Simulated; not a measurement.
# NiHS2 (model structure) sheet: optical absorption

A sheet has no bulk dielectric constant, so the results for NiHS2 (model structure) are given per area. The structure is a model built here, which may or may not match a known phase.

Calculated with an electronic-structure code; DFT, PBE+U, plane-wave PAW, default files, scalar-relativistic, independent-particle optical response without local fields.

### 1. Set-up

The cell holds 4 atoms: 1 Ni, 2 S and 1 H. Cell: a = 3.774 Å, b = 3.774 Å, c = 31.395 Å, α = 90.0°, β = 90.0°, γ = 56.1°. All O replaced by S in a single layer of NiHO2. Vacuum lies along c. The height across the vacuum is the one that the program set for its solve, not the one typed.

### 2. Relaxation

Spectra hang on bond lengths, so the cell is first brought to its minimum.

This step: DFT, PBE+U, plane-wave PAW, default files, scalar-relativistic, relaxation.

input.yaml reads:

```yaml
crystal:
  lattice:
    - [3.77393995, 0.0, 0.0]
    - [2.10405227, 3.13298369, 0.0]
    - [0.0, 0.0, 19.05109177]
  atoms:
    - { symbol: Ni, position: [0.64932007, 0.64932007, 0.46423671], spin: 1.0 }
    - { symbol: S, position: [0.0, 0.0, 0.5298526] }
    - { symbol: S, position: [0.29886798, 0.29886798, 0.40033677] }
    - { symbol: H, position: [0.03902618, 0.03902618, 0.59966323] }
  periodic: [true, true, false]
magnetization:
  spin_polarized: true
kpoints:
  mp_grid: { grid: [9, 9, 1] }
scf:
  occupations: { method: fermi_dirac, width: 0.05 }
hamiltonian:
  xc: pbe
  pseudopotentials: { kind: paw }
  hubbard: [{ species: Ni, l: d, u_eff: 6.2 }]
output:
  forces: true
  stress: true
relax:
  f_tol: 0.02
  max_steps: 50
  cell: {}
```

The run is started by

```console
dft run input.yaml --threads 4 --pin off --max-ram 8192MiB --backend cpu --events-out ev --progress --plain --runs-dir out
```

Numbers of over 12 decimals in the logs are rounded to 6 here.

Log:

```text
Warning: crystal.periodic: the lattice vector that does not repeat stood 0.000° off the slab's normal, 19.051 Å along it as the deck builds it. The run solves the slab on a vector along the normal, 31.395 Å long, with every atom where it was (on the deck's vector they left 15.25 Å outside them, and the widest stretch free of ions among them is 1.33 Å). A fractional position that the run reports is one of the run's ce [...]
crystal.periodic: the lattice vector that does not repeat stood 0.000° off the slab's normal, 19.051 Å along it as the deck builds it. The run solves the slab on a vector along the normal, 31.395 Å long, with every atom where it was (on the deck's vector they left 15.25 Å outside them, and the widest stretch free of ions among them is 1.33 Å). A fractional position that the run reports is one of the run's cell, which [...]
Ni: projections on atomic orbitals take those of the free atom [Ne] 3s2 3p6 3d8 4s2, of charge +0.00 (hamiltonian.pseudopotentials.projection_atoms); the dataset's partial waves leave at most 1.6e-6 of an orbital's norm unspanned inside its sphere
S: projections on atomic orbitals take those of the free atom [Ne] 3s2 3p4, of charge +0.00 (hamiltonian.pseudopotentials.projection_atoms); the dataset's partial waves leave at most 1.6e-7 of an orbital's norm unspanned inside its sphere
H: projections on atomic orbitals take those of the free atom 1s1, of charge +0.00 (hamiltonian.pseudopotentials.projection_atoms); the dataset's partial waves leave at most 1.2e-11 of an orbital's norm unspanned inside its sphere
Engine: dft, aarch64-unknown-linux-gnu
Pseudopotentials: kind: paw
Pseudopotential: Ni, paw, valence charge 18, recommended cutoff 420 eV (normal), Ni.paw
Pseudopotential: S, paw, valence charge 6, recommended cutoff 420 eV (normal), S.paw
Pseudopotential: H, paw, valence charge 1, recommended cutoff 420 eV (normal), H.paw
Functional definition: PBE
  parameter kappa = 0.804
  parameter beta = 0.066725
  exchange = pbe_x(kappa = kappa, mu = beta*pi^2/3)
  correlation = pbe_c(beta = beta)
Crystal: 4 atoms, lattice volume = 371.202 Å³
Basis set: ecut = 420 eV, 7219 PW (Γ), exchange–correlation on 54×54×432 points (8 copies of the dense FFT grid, shifted against one another)
Bands: 20, of which v1, the nominal top of the filled ones, is band 16 counted from 1 (15 counted from 0)
Symmetry: 2 space group operations
Space group: Cm (ITA 8), of the structure as read, at distance tolerance 7.2e-5 Å
Magnetic group: BNS 8.32 (UNI 39), of the structure as read, at distance tolerance 7.2e-5 Å
k-points: 25 of 81 (time reversal used)
Non-local potential: Ni, projectors of the file, l = 0: 3, l = 1: 2, l = 2: 3, l = 3: 1
Non-local potential: S, projectors of the file, l = 0: 2, l = 1: 2, l = 2: 2
Non-local potential: H, projectors of the file, l = 0: 2, l = 1: 1
PAW form: soft (Blöchl's): semilocal exchange-correlation on the pseudo side does not see the compensation charge
PAW one-centre angular grid: Ni, 590 points (default); XC on 64 Gauss nodes
PAW one-centre angular grid: S, 110 points (default); XC on 64 Gauss nodes
PAW one-centre angular grid: H, 110 points (default); XC on 64 Gauss nodes
Initial density: superposition of atomic densities (neutral atoms: chi_scale 0, normalization atom)
Starting moments: Σ|m| = 1 μB on 1 of 4 sites
Initial wavefunctions: pseudopotential atomic-orbital guess
Functional: x = pbe(κ = 0.804, μ = 0.219515), c = pbe(β = 0.066725)
SCF iter   1: F=—  HF=-7657.836210 eV  |F-HF|=—  |Δ(HF+E_count)|=         —  Δρ=4.96e-2 (↑1.79e-2 ↓4.96e-2)  dr2=1.54e1  dr2_m=9.35e-1  M=0.464 μB ∫|m|=0.494 μB  β_m=0.30  ethr=3.10e-3  ⟨swp⟩=13.0  Hψ=8219  notcnv=0
preconditioner: auto → none  [metal: Δε(μ)=0.034 eV  Ē_g=9.349 eV  σ=0.050 eV  W_gap=0.17  n_scr=18 (ndim 8)  ℏωp=9.2 eV  f_vac=0.778  D(μ)=3.25/eV (n_scr^D=12)  sad-step TF]
SCF iter   2: F=—  HF=-7657.518260 eV  |F-HF|=—  |Δ(HF+E_count)|=   3.18e-1  Δρ=3.33e-2 (↑2.30e-2 ↓3.33e-2)  dr2=8.07e0  dr2_m=2.03e-1  M=1.000 μB ∫|m|=1.129 μB  β_m=1.00  ethr=3.10e-3  ⟨swp⟩=3.8  Hψ=2922  notcnv=0  defer=3
SCF iter   3: F=—  HF=-7656.987097 eV  |F-HF|=—  |Δ(HF+E_count)|=   5.31e-1  Δρ=8.75e-3 (↑8.19e-3 ↓8.75e-3)  dr2=2.31e0  dr2_m=3.71e-2  M=0.993 μB ∫|m|=1.139 μB  β_m=0.30  ethr=3.10e-3  ⟨swp⟩=4.5  Hψ=2761  notcnv=0
SCF iter   4: F=—  HF=-7657.116996 eV  |F-HF|=—  |Δ(HF+E_count)|=   1.30e-1  Δρ=8.94e-3 (↑6.82e-3 ↓8.94e-3)  dr2=2.20e0  dr2_m=1.20e-2  M=1.000 μB ∫|m|=1.199 μB  β_m=1.00  ethr=3.10e-3  ⟨swp⟩=4.1  Hψ=2356  notcnv=0
SCF iter   5: F=—  HF=-7657.064819 eV  |F-HF|=—  |Δ(HF+E_count)|=   5.22e-2  Δρ=3.48e-3 (↑3.48e-3 ↓2.79e-3)  dr2=1.44e-1  dr2_m=4.05e-3  M=1.000 μB ∫|m|=1.241 μB  β_m=1.00  ethr=3.10e-3  ⟨swp⟩=3.8  Hψ=2066  notcnv=0
SCF iter   6: F=—  HF=-7657.163889 eV  |F-HF|=—  |Δ(HF+E_count)|=   9.91e-2  Δρ=3.25e-3 (↑2.14e-3 ↓3.25e-3)  dr2=1.50e-2  dr2_m=1.83e-2  M=1.000 μB ∫|m|=1.324 μB  β_m=1.00  ethr=4.63e-4  ⟨swp⟩=3.8  Hψ=1821  notcnv=0
SCF iter   7: F=—  HF=-7657.241003 eV  |F-HF|=—  |Δ(HF+E_count)|=   7.71e-2  Δρ=4.48e-3 (↑4.29e-4 ↓4.48e-3)  dr2=6.80e-2  dr2_m=1.54e-2  M=1.000 μB ∫|m|=1.410 μB  β_m=1.00  ethr=4.83e-5  ⟨swp⟩=3.1  Hψ=2486  notcnv=0
SCF iter   8: F=—  HF=-7657.298133 eV  |F-HF|=—  |Δ(HF+E_count)|=   5.71e-2  Δρ=1.80e-3 (↑9.08e-4 ↓1.80e-3)  dr2=5.70e-3  dr2_m=5.35e-3  M=1.000 μB ∫|m|=1.463 μB  β_m=1.00  ethr=4.83e-5  ⟨swp⟩=3.6  Hψ=2471  notcnv=0  defer=1
SCF iter   9: F=—  HF=-7657.353255 eV  |F-HF|=—  |Δ(HF+E_count)|=   5.51e-2  Δρ=1.95e-3 (↑1.95e-3 ↓8.48e-4)  dr2=2.60e-2  dr2_m=1.14e-3  M=1.000 μB ∫|m|=1.486 μB  β_m=1.00  ethr=1.84e-5  ⟨swp⟩=3.0  Hψ=2363  notcnv=0  defer=2
SCF iter  10: F=—  HF=-7657.399752 eV  |F-HF|=—  |Δ(HF+E_count)|=   4.65e-2  Δρ=4.66e-3 (↑4.79e-4 ↓4.66e-3)  dr2=8.49e-2  dr2_m=1.72e-2  M=1.000 μB ∫|m|=1.596 μB  β_m=1.00  ethr=1.84e-5  ⟨swp⟩=3.2  Hψ=2319  notcnv=0  defer=2
SCF iter  11: F=—  HF=-7657.419682 eV  |F-HF|=—  |Δ(HF+E_count)|=   1.99e-2  Δρ=1.51e-3 (↑2.97e-4 ↓1.51e-3)  dr2=1.03e-2  dr2_m=1.67e-3  M=1.000 μB ∫|m|=1.634 μB  β_m=1.00  ethr=1.84e-5  ⟨swp⟩=3.2  Hψ=2365  notcnv=0  defer=3
SCF iter  12: F=—  HF=-7657.450864 eV  |F-HF|=—  |Δ(HF+E_count)|=   3.12e-2  Δρ=2.34e-3 (↑4.91e-4 ↓2.34e-3)  dr2=2.82e-2  dr2_m=3.24e-3  M=1.000 μB ∫|m|=1.691 μB  β_m=1.00  ethr=1.84e-5  ⟨swp⟩=2.1  Hψ=1664  notcnv=0  defer=6
SCF iter  13: F=—  HF=-7657.470438 eV  |F-HF|=—  |Δ(HF+E_count)|=   1.96e-2  Δρ=1.98e-3 (↑6.06e-4 ↓1.98e-3)  dr2=2.45e-2  dr2_m=1.82e-3  M=1.000 μB ∫|m|=1.736 μB  β_m=1.00  ethr=1.84e-5  ⟨swp⟩=2.2  Hψ=1553  notcnv=0  defer=6
[...]
SCF iter  21: F=—  HF=-7657.782799 eV  |F-HF|=—  |Δ(HF+E_count)|=   2.21e-4  Δρ=1.85e-4 (↑3.54e-5 ↓1.85e-4)  dr2=8.55e-5  dr2_m=2.77e-5  M=1.000 μB ∫|m|=1.565 μB  β_m=0.81  ethr=6.61e-7  ⟨swp⟩=2.9  Hψ=2028  notcnv=0  defer=12
SCF iter  22: F=—  HF=-7657.783027 eV  |F-HF|=—  |Δ(HF+E_count)|=   2.29e-4  Δρ=1.06e-4 (↑4.31e-5 ↓1.06e-4)  dr2=3.80e-5  dr2_m=1.05e-5  M=1.000 μB ∫|m|=1.571 μB  β_m=0.90  ethr=2.76e-7  ⟨swp⟩=3.1  Hψ=2079  notcnv=0  defer=12
SCF iter  23: F=—  HF=-7657.783278 eV  |F-HF|=—  |Δ(HF+E_count)|=   2.50e-4  Δρ=1.02e-4 (↑4.58e-5 ↓1.02e-4)  dr2=6.01e-5  dr2_m=7.51e-6  M=1.000 μB ∫|m|=1.580 μB  β_m=0.95  ethr=1.23e-7  ⟨swp⟩=3.2  Hψ=2261  notcnv=0  defer=12
SCF iter  24: F=—  HF=-7657.783427 eV  |F-HF|=—  |Δ(HF+E_count)|=   1.49e-4  Δρ=6.37e-5 (↑6.37e-5 ↓5.53e-5)  dr2=7.83e-5  dr2_m=4.20e-6  M=1.000 μB ∫|m|=1.586 μB  β_m=0.90  ethr=1.23e-7  ⟨swp⟩=2.5  Hψ=1954  notcnv=0  defer=12
SCF iter  25: F=—  HF=-7657.783474 eV  |F-HF|=—  |Δ(HF+E_count)|=   4.71e-5  Δρ=1.40e-4 (↑4.30e-5 ↓1.40e-4)  dr2=1.14e-4  dr2_m=9.52e-6  M=1.000 μB ∫|m|=1.586 μB  β_m=0.89  ethr=1.23e-7  ⟨swp⟩=3.5  Hψ=2337  notcnv=0  defer=12
SCF iter  26: F=—  HF=-7657.783503 eV  |F-HF|=—  |Δ(HF+E_count)|=   2.99e-5  Δρ=1.09e-4 (↑2.43e-5 ↓1.09e-4)  dr2=5.85e-5  dr2_m=8.45e-6  M=1.000 μB ∫|m|=1.585 μB  β_m=0.85  ethr=1.23e-7  ⟨swp⟩=2.1  Hψ=1468  notcnv=0  defer=12
SCF iter  27: F=—  HF=-7657.783561 eV  |F-HF|=—  |Δ(HF+E_count)|=   5.79e-5  Δρ=5.41e-5 (↑5.41e-5 ↓5.15e-5)  dr2=2.45e-4  dr2_m=1.47e-6  M=1.000 μB ∫|m|=1.583 μB  β_m=0.41  ethr=1.23e-7  ⟨swp⟩=3.2  Hψ=2130  notcnv=0  defer=12  recentre
SCF iter  28: F=—  HF=-7657.783533 eV  |F-HF|=—  |Δ(HF+E_count)|=   2.82e-5  Δρ=3.98e-5 (↑1.39e-5 ↓3.98e-5)  dr2=1.43e-5  dr2_m=1.66e-6  M=1.000 μB ∫|m|=1.582 μB  β_m=0.56  ethr=1.23e-7  ⟨swp⟩=2.3  Hψ=1536  notcnv=0  defer=12
SCF iter  29: F=—  HF=-7657.783551 eV  |F-HF|=—  |Δ(HF+E_count)|=   1.82e-5  Δρ=1.99e-5 (↑1.21e-5 ↓1.99e-5)  dr2=1.65e-6  dr2_m=3.32e-7  M=1.000 μB ∫|m|=1.581 μB  β_m=0.57  ethr=4.61e-8  ⟨swp⟩=2.7  Hψ=1949  notcnv=0  defer=12
SCF iter  30: F=—  HF=-7657.783552 eV  |F-HF|=—  |Δ(HF+E_count)|=   6.23e-7  Δρ=2.01e-5 (↑1.10e-5 ↓2.01e-5)  dr2=2.17e-6  dr2_m=1.47e-7  M=1.000 μB ∫|m|=1.581 μB  β_m=0.49  ethr=5.33e-9  ⟨swp⟩=2.9  Hψ=2067  notcnv=0  defer=12
SCF iter  31: F=—  HF=-7657.783552 eV  |F-HF|=—  |Δ(HF+E_count)|=   2.34e-8  Δρ=1.01e-5 (↑5.14e-6 ↓1.01e-5)  dr2=4.38e-7  dr2_m=5.25e-8  M=1.000 μB ∫|m|=1.581 μB  β_m=0.75  ethr=5.33e-9  ⟨swp⟩=2.7  Hψ=1581  notcnv=0  defer=12
iter 32 did not close the SCF: its close was put off for a magnetic moment that had not settled (scf_convergence_deferred on its scf_iter line)
SCF iter  32: F=-7657.783552 eV  HF=-7657.783552 eV  |F-HF|=1.62e-8  |Δ(HF+E_count)|=   1.77e-7  Δρ=3.98e-6 (↑1.51e-6 ↓3.98e-6)  dr2=5.39e-8  dr2_m=1.16e-8  M=1.000 μB ∫|m|=1.581 μB  β_m=0.73  ethr=3.23e-10  ⟨swp⟩=2.0  Hψ=3466  notcnv=0
SCF iter  33: F=-7657.783552 eV  HF=-7657.783552 eV  |F-HF|=7.69e-9  |Δ(HF+E_count)|=   4.76e-8  Δρ=2.10e-6 (↑4.66e-7 ↓2.10e-6)  dr2=6.24e-9  dr2_m=4.03e-9  M=1.000 μB ∫|m|=1.581 μB  ethr=1.74e-10  ⟨swp⟩=1.2  Hψ=2951  notcnv=0
SCF 1 converged in 33 iterations: F = -7657.783552 eV  dr2 = 6.24e-9
Symmetry: 1 space group operations
k-points: 41 of 81 (time reversal used)
Initial density: read from a saved state, or passed on in memory by an earlier SCF of this step, an earlier step, the calling program or the single point that the run made first
Initial wavefunctions: those read from a saved state, or passed on in memory by an earlier step or the calling program
iter 1 solved again at ethr=1.98e-11 eV; its pass at ethr=3.23e-6 eV (dr2=6.13e-9 eV) is discarded
SCF iter   1: F=—  HF=-7657.783552 eV  |F-HF|=—  |Δ(HF+E_count)|=         —  Δρ=2.10e-6 (↑4.67e-7 ↓2.10e-6)  dr2=6.12e-9  dr2_m=4.02e-9  M=1.000 μB ∫|m|=1.581 μB  ethr=1.98e-11  ⟨swp⟩=1.4  Hψ=12378  notcnv=0
spin=Collinear: Resta preconditioning applied to the charge; magnetization (m = ρ↑ − ρ↓) channel mixes plain (no charge-response kernel on spin).
SCF iter   2: F=—  HF=-7657.780715 eV  |F-HF|=—  |Δ(HF+E_count)|=   2.84e-3  Δρ=7.58e-4 (↑4.40e-4 ↓7.58e-4)  dr2=4.93e-3  dr2_m=9.77e-5  M=1.000 μB ∫|m|=1.576 μB  ethr=3.23e-6  ⟨swp⟩=1.4  Hψ=10944  notcnv=0
preconditioner: auto → none  [metal: Δε(μ)=0.107 eV  Ē_g=9.529 eV  σ=0.050 eV  W_gap=0.49  n_scr=18 (ndim 8)  ℏωp=9.5 eV  f_vac=0.792  D(μ)=0.59/eV (n_scr^D=4)]
SCF iter   3: F=—  HF=-7657.783441 eV  |F-HF|=—  |Δ(HF+E_count)|=   2.73e-3  Δρ=1.95e-4 (↑4.58e-5 ↓1.95e-4)  dr2=1.62e-4  dr2_m=2.40e-5  M=1.000 μB ∫|m|=1.583 μB  ethr=3.23e-6  ⟨swp⟩=1.7  Hψ=4746  notcnv=0
SCF iter   4: F=—  HF=-7657.783550 eV  |F-HF|=—  |Δ(HF+E_count)|=   1.09e-4  Δρ=3.08e-5 (↑2.32e-5 ↓3.08e-5)  dr2=9.19e-6  dr2_m=1.19e-7  M=1.000 μB ∫|m|=1.580 μB  ethr=8.19e-7  ⟨swp⟩=1.0  Hψ=3611  notcnv=0
a single-point calculation of the run's input, under the relaxation's own `scf.mixing.negative_modes` where the relaxation goes by `scf.lower_state_search: light` itself or types `scf.max_iter`, was made at the relaxed geometry, from the atoms, in 37 SCF iterations in all. It converged +0.0 meV from the relaxation's final energy, with moments (1.19, -0.01, -0.13, 0.00 Bohr magnetons, atom by atom), which does not count as lower, and the relaxation's result stands. No further magnetic order was relaxed to its end, and one can end lower (see `relax.adjacent_minimum`).
SCF converged after 17 iterations
Magnetization: 1.0000 μB (16.0000 up, 15.0000 down)
Absolute magnetization: 1.5797 μB (∫|ρ↑−ρ↓|, with the PAW one-centre terms)
Spin contamination: 0.1729 ħ² per cell (⟨S²⟩ above its minimum at these occupations)
Per-site moments (μB) at R_I (Å): [(1.186194, 0.944574), (-0.00761469, 0.560952), (-0.125107, 0.944574), (0.00317033, 0.560952)]
Free energy (F): -7657.783552 eV
Harris-Foulkes:  -7657.783552 eV  (|F-HF|=4.73e-11)
Internal energy: -7657.778750 eV  (E = F + TS)
E sigma→0 (E₀):  -7657.781151 eV
Entropy (-TS):   -0.004802 eV (-1.201 meV/atom)
Fermi energy:    -5.495505 eV
--- Per-component energies (eV) ---
  E_band       = -887.471725
  E_kinetic    = 502.674880
  E_local      = -56972.988027  (includes V_loc(G=0)·N_el)
  E_nonlocal   = 696.940196
  E_hartree    = 27867.951176
  E_xc         = -284.852954
  E_vxc        = -291.508554  (∫ρ·V_xc dr)
  E_hubbard    = 1.631771  (on-site DFT+U / exact-exchange correction)
  E_vhub       = -23.068090  (the Hubbard potential's part of the band-sum identity)
  E_paw        = -2831.158181  (= ΣΔE_a)
  E_vpaw       = -535.423573  (= ΣTr[D̂ρ^β])
  E_aug_tail   = -0.000668  (compensation charges beyond the density's cutoff)
  E_ewald      = 23362.023056
  E_smearing   = -0.004802  (= −TS)
  E_closure    = -0.000000  (closes the sum)
  Σ components = -7657.783552   (vs F -7657.783552, Δ=0.00e0)
--- Forces (eV/Å), atoms counted from 1 ---
  atom   1  Ni     0.00127569     0.00067995    -0.00248527
  atom   2  S     -0.00492877    -0.00262704    -0.00214118
  atom   3  S      0.00072041     0.00038398     0.00095081
  atom   4  H      0.00293326     0.00156344     0.00367473
  max |Σ_I F_I| component: 9.19e-7 eV/Å
--- 2D stress c σ (N/m, compression-positive) ---
        0.001228       0.008044       0.000000
        0.008044      -0.009576      -0.000000
        0.000000      -0.000000      -0.000000
  P = ½ c Tr σ = -0.0042 N/m
--- Relaxed structure (13 steps of the walk, 13 accepted, 1 SCFs on fresh bases) ---
  F+E_penalty+E_count = -7657.78355228 eV   max|allowed force component| = 4.929e-3 eV/Å   (the final SCF, on the basis selected at the relaxed cell)
  cell:  # Å, volume = 352.6729 Å³
    - [3.725362, 0.068343, 0]
    - [2.133705, 3.054553, 0]
    - [0, 0, 31.394773]
  atoms:
    - { symbol: Ni, position: [0.571666, 0.571666, 0.282277] }
    - { symbol: S, position: [-0.000425588, -0.000425588, 0.330197] }
    - { symbol: S, position: [0.234938, 0.234938, 0.247301] }
    - { symbol: H, position: [0.181036, 0.181036, 0.350286] }
```

Wall time 4.5 min (4 threads of Arm Neoverse V2, shared host); peak memory 1.5 GiB.

With the open boundary the program solves in a cell lengthened to 31.4 Å along the normal; volumes below are of that cell.

The steps of the relaxation:

| step | energy less that of the first step (eV) | largest force component (eV/Å) | volume (Å³) |
| --- | --- | --- | --- |
| 1 | 0.0000 | 0.5635 | 371.20 |
| 2 | -0.0662 | 0.4310 | 362.71 |
| 3 | -0.1105 | 0.2446 | 351.50 |
| 4 | -0.1337 | 0.5169 | 338.46 |
| 5 | -0.1645 | 0.3189 | 336.15 |
| 6 | -0.2106 | 0.4667 | 340.80 |
| 7 | -0.2189 | 1.0072 | 352.08 |
| 8 | -0.2429 | 0.7512 | 352.41 |
| 9 | -0.2663 | 0.0454 | 351.80 |
| 10 | -0.2663 | 0.0462 | 351.97 |
| 11 | -0.2664 | 0.0389 | 352.20 |
| 12 | -0.2666 | 0.0051 | 352.73 |
| 13 | -0.2666 | 0.0042 | 352.67 |
| 14* | -0.2656 | 0.0049 | 352.67 |
| 14* | -0.2656 | 0.0049 | 352.67 |

Relaxation steps marked * repeat the geometry before them on a plane-wave basis chosen anew for their cell, so energy and pressure can jump there.

| cell as run | before | after | change |
| --- | --- | --- | --- |
| a (Å) | 3.774 | 3.726 | -1.3 % |
| b (Å) | 3.774 | 3.726 | -1.3 % |
| γ (°) | 56.12 | 54.01 | -3.7 % |

The atoms that moved most (Å, along periodic axes as changes of fractional coordinates times the final cell, across vacuum about the mean position):

| atom | dx | dy | dz | length |
| --- | --- | --- | --- | --- |
| H4 | 0.832 | 0.443 | -0.427 | 1.035 |
| Ni1 | -0.455 | -0.243 | 0.018 | 0.516 |
| S3 | -0.375 | -0.200 | 0.137 | 0.446 |
| S2 | -0.002 | -0.001 | 0.272 | 0.272 |

The relaxed structure:

```cif
data_structure
_symmetry_space_group_name_H-M 'P 1'
_symmetry_Int_Tables_number 1
_cell_length_a 3.7260
_cell_length_b 3.7260
_cell_length_c 31.3948
_cell_angle_alpha 90.000
_cell_angle_beta 90.000
_cell_angle_gamma 54.013
_cell_volume 352.67
loop_
_atom_site_label
_atom_site_type_symbol
_atom_site_fract_x
_atom_site_fract_y
_atom_site_fract_z
_atom_site_occupancy
Ni1 Ni 0.57167 0.57167 0.28228 1
S2 S 0.99957 0.99957 0.33020 1
S3 S 0.23494 0.23494 0.24730 1
H4 H 0.18104 0.18104 0.35029 1
```

The relaxation ends with a largest force component of 0.0049 eV/Å.

[end of part 1 of 2]

[Logs are printed without paths, hosts, clocks, repeated set-up lines and the standing remarks that a program may print on its own settings, such as how far it seeks lower states.]

[Hosts, paths, dates, database ids (printed as entryN), source tags and the programs' standing remarks are cut or masked in the printed files.]
